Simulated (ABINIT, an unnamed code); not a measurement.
# Do two plane-wave codes agree on InP (F-43m)?, part 2 of 2

Aim: repeat a many-body step on InP (F-43m) in a second program.

ABINIT 10.8.3.22 (patched build) and the unnamed code; PBE and many-body steps on it, plane waves. Known limits of the many-body steps: not at the basis limit; exchange with frozen shells missing; mesh may overstate the screening; no spin-orbit coupling; coarse k mesh.

So far. Step 4 (ABINIT, norm-conserving, Godby-Needs plasmon pole): The gap on the mesh goes from 0.71 eV to 1.02 eV, a correction of +0.31 eV. Step 5 (unnamed code, norm-conserving, Godby-Needs plasmon pole): Against G0W0 in ABINIT (4×4×4 mesh, 42 bands, screening to 114.3 eV, Godby-Needs plasmon pole), the gap moves by −0.050 eV.

The database entry behind the starting cell differs from later determinations by our own check (0.1 to 0.3 % short, probably kX units), so it need not match the best structure at ambient conditions.

### 6. The unnamed code, PAW, contour deformation

This step: G0W0 on PBE, plane waves, PAW.

input.yaml

```yaml
crystal:
  lattice:
    - [0.0, 2.9305, 2.9305]
    - [2.9305, 0.0, 2.9305]
    - [2.9305, 2.9305, 0.0]
  atoms:
    - { symbol: In, position: [0.0, 0.0, 0.0] }
    - { symbol: P, position: [0.25, 0.25, 0.25] }
kpoints:
  mp_grid: { grid: [4, 4, 4] }
hamiltonian:
  xc: pbe
scf:
  occupations: { method: fixed }
gw:
  n_empty_bands: 33
  ecut_chi: 114.29
  qp_bands: [v2, c2]
  qp_kpoints: [[0.0, 0.0, 0.0]]
  screening: { model: contour_deformation }
```

On the command line:

```bash
> dft run input.yaml --threads 1 --pin off --max-ram 2764MiB --backend cpu --events-out ev --progress --plain --runs-dir out
```

Numbers of over 12 decimals in the logs are rounded to 6 here.

Log:

```text
[...]
Crystal: 2 atoms, lattice volume = 50.333 Å³
Basis set: ecut = 420 eV, 941 PW (Γ)
Bands: 13, of which v1, the nominal top of the filled ones, is band 9 counted from 1 (8 counted from 0)
Symmetry: 24 space group operations
[...]
k-points: 8 of 64 (time reversal used)
[...]
SCF iter   1: F=—  HF=-6353.873811 eV  |F-HF|=—  |Δ(HF+E_count)|=         —  Δρ=1.16e-3  dr2=4.53e-4  ethr=1.77e-3  ⟨swp⟩=5.1  Hψ=560  notcnv=0  defer=13
[...]
SCF iter   7: F=-6353.872468 eV  HF=-6353.872468 eV  |F-HF|=5.90e-8  |Δ(HF+E_count)|=   7.85e-7  Δρ=1.42e-5  dr2=6.64e-8  ethr=5.56e-10  ⟨swp⟩=6.0  Hψ=603  notcnv=0
SCF 1 converged in 7 iterations: F = -6353.872468 eV  dr2 = 6.64e-8
[...]
NSCF: frozen V_eff on 8 k-points
G₀W₀ screening: q 1/8
[... further progress lines ...]
[...]
SCF converged after 7 iterations
Free energy (F): -6353.872468 eV
[...]
Internal energy: -6353.872468 eV  (E = F + TS)
E sigma→0 (E₀):  -6353.872468 eV
Fermi energy:    7.040219 eV
[...]
--- Band table (eV; the first three rows and the last of 8) ---
  k-point 0: bands = [... 5 lower, -4.4819, 7.0402, 7.0402, 7.0402, 7.7423, 11.0987, 11.0987, 11.0987]
  k-point 1: bands = [... 5 lower, -3.8047, 3.5879, 6.4793, 6.4793, 8.8199, 11.8010, 11.8010, 12.3519]
  k-point 2: bands = [... 5 lower, -2.7534, 1.2902, 6.0632, 6.0632, 8.5235, 11.8195, 11.8195, 14.1325]
  k-point 7: bands = [... 5 lower, -2.0158, 1.4173, 4.0767, 4.1147, 11.3157, 11.4079, 12.5821, 13.2302]
--- G₀W₀: contour deformation, 6 samples at zero and on the imaginary axis and 2 off it, 64 q-points, 33 empty bands' worth ---
[...]
0     8      7.0402   -16.9234     1.8497   -15.0890  0.7356     7.0555     7.0555  root
     0     9      7.0402   -16.9234     1.8497   -15.0890  0.7356     7.0555     7.0555  root
     0    10      7.7423    -9.9726    -3.5735   -14.0783  0.7552     8.2946     8.2746  root
     0    11     11.0987    -7.0475    -3.9878   -11.5650  0.7483    11.6501    11.6285  root
```

Elapsed: 3.4 s, on 1 thread of Intel Xeon Platinum 8375C at 2.90GHz (Ice Lake), shared host; peak memory 0.35 GiB.

This step gave:

```yaml
g0w0_gap_on_the_points_computed: 1.219 eV
starting_gap_on_the_mesh: 0.7021 eV
z_at_the_valence_top: 0.7356
z_at_the_conduction_bottom: 0.7552
k_of_the_valence_top: 0, 0, 0
k_of_the_conduction_bottom: 0, 0, 0
gap_by_the_linearised_equation: 1.239 eV
```

Against G0W0 in ABINIT (4×4×4 mesh, 42 bands, screening to 114.3 eV, Godby-Needs plasmon pole), the gap moves by +0.198 eV.

### 7. The unnamed code, norm-conserving, contour deformation

This step: G0W0 on PBE, plane waves, norm-conserving pseudopotentials.

input.yaml, as its differences from that of step 6:

```diff
@@ -12,2 +12,3 @@
   xc: pbe
+  pseudopotentials: { kind: nc, accuracy: standard }
 scf:
@@ -20 +21,4 @@
   screening: { model: contour_deformation }
+  pair_densities: pseudo
+basis:
+  ecutwfc: 843.55
```

Log:

```text
[...]
Crystal: 2 atoms, lattice volume = 50.333 Å³
Basis set: ecut = 843.55 eV, 2741 PW (Γ)
Bands: 13, of which v1, the nominal top of the filled ones, is band 9 counted from 1 (8 counted from 0)
Symmetry: 24 space group operations
[...]
k-points: 8 of 64 (time reversal used)
[...]
k-point 7: bands = [... 5 lower, -1.8795, 1.5619, 4.2217, 4.2622, 11.4682, 11.5574, 12.7339, 13.3836]
[...]
0     8      7.1864   -14.2928     1.8016   -12.5165  0.7341     7.2117     7.2117  root
     0     9      7.1864   -14.2928     1.8016   -12.5165  0.7341     7.2117     7.2117  root
     0    10      7.8845    -7.5025    -3.5189   -11.3001  0.7525     8.1667     8.1631  root
     0    11     11.2480    -6.3762    -3.6395   -10.2187  0.7467    11.4530    11.4510  root
[key lines of the parts left out:]
SCF converged after 7 iterations
Free energy (F): -1997.024805 eV
Fermi energy:    7.186441 eV
```

Wall time 5.8 s (1 thread); peak memory 0.34 GiB.

This step gave:

* G0W0 gap on the points computed: 0.9514 eV
* starting gap on the mesh: 0.6980 eV
* k of the valence top: 0, 0, 0
* k of the conduction bottom: 0, 0, 0
* gap by the linearised equation: 0.9550 eV

Against G0W0 in the unnamed code (4×4×4 mesh, 42 bands, screening to 114.29 eV, contour deformation), the gap moves by −0.268 eV.

### 8. The runs together

Times are wall times on the hardware named with each run, good to a factor of about two. A run's time includes the screening step that it read.

| run | mesh | bands | screening cutoff (eV) | DFT gap (eV) | gap on the mesh (eV) | direct (eV) | ε∞ used | time |
| --- | --- | --- | --- | --- | --- | --- | --- | --- |
| ABINIT, norm-conserving, Godby-Needs plasmon pole | 4×4×4 | 42 | 114.3 | 0.709 | 1.021 | 1.021 | 42.98 | - |
| unnamed code, norm-conserving, Godby-Needs plasmon pole | 4×4×4 | 42 | 114.29 | 0.698 | 0.971 | - | 44.63 | 5.6 s |
| unnamed code, PAW, contour deformation | 4×4×4 | 42 | 114.29 | 0.702 | 1.219 | - | 43.99 | 3.4 s |
| unnamed code, norm-conserving, contour deformation | 4×4×4 | 42 | 114.29 | 0.698 | 0.951 | - | 44.63 | 5.8 s |

### 9. Summary of results

```yaml
abinit_norm_conserving_godby_needs_plasmon_pole: 1.021 eV
dft_norm_conserving_godby_needs_plasmon_pole: 0.971 eV
dft_paw_contour_deformation: 1.219 eV
dft_norm_conserving_contour_deformation: 0.951 eV
known_limits: not at the basis limit; exchange with frozen shells missing; mesh may overstate the screening; no spin-orbit coupling; coarse k mesh
```

**Reading.** The unnamed code, norm-conserving, Godby-Needs plasmon pole lies −0.050 eV from ABINIT, norm-conserving, Godby-Needs plasmon pole; the starts differ by −0.011 eV and the shifts by −0.039 eV. The unnamed code, PAW, contour deformation lies +0.198 eV from ABINIT, norm-conserving, Godby-Needs plasmon pole; the starts differ by −0.007 eV and the shifts by +0.205 eV. The unnamed code solves the quasiparticle equation for its root while ABINIT linearises it; linearised, the unnamed code gives 1.239 eV, +0.218 eV from ABINIT. The unnamed code, norm-conserving, contour deformation lies −0.070 eV from ABINIT, norm-conserving, Godby-Needs plasmon pole; the starts differ by −0.011 eV and the shifts by −0.058 eV. Rows with PAW differ in potentials and in the treatment of core-valence exchange; only pairs with norm-conserving files and the same frequency model test the programs themselves. The unnamed code builds its density on the GW mesh itself and its time holds the whole chain; ABINIT read a density from a denser mesh. Bands and cutoff are finite, so the gap is not at the basis limit. The miss can reach some tenths of an eV and take either sign; the mesh is an error of its own. In the G0W0 runs levels were corrected at 1 k point alone, so a gap called «on the mesh» is the least over those, and an edge elsewhere would be missed. The 4×4×4 mesh is coarse for this cell (its supercell is 17 Å along the shortest edge). The RPA ε∞ on it, from the PBE start, is 44.63; such meshes misread the long-range screening, most where the gap is narrow. The norm-conserving file of at least one element keeps a d shell over frozen s and p shells of the same row. Exchange with those shells is missing from the self-energy, an error of 0.3 to 0.9 eV in cases checked, whose sign depends on which edge lies on those atoms. The RPA ε∞ on this mesh reaches over 25; with a narrow direct gap a coarse mesh can overstate it, and the correction is then too small. The many-body steps are scalar-relativistic: spin-orbit coupling is not in them.

[Paths, hosts, dates, memory and timing lines, banners, echoed tables and standing remarks are left out of the program output.]

[Logs are printed without paths, hosts, clocks, repeated set-up lines and the standing remarks that a program may print on its own settings, such as how far it seeks lower states.]

[Runs of the session that timed out or met a known fault of the program may be left out.]

[Hosts, paths, dates, database ids (printed as entryN), source tags and the programs' standing remarks are cut or masked in the printed files.]

[G0W0 gaps are taken among the corrected bands and points alone; a level outside them can change the order at an edge.]

[Where the unnamed code stands beside ABINIT at settings called matched, ABINIT's density can come from a denser mesh and the files from another edition; pairs whose starting gaps differed by over 0.03 eV were left out, so agreement reads better than it is.]
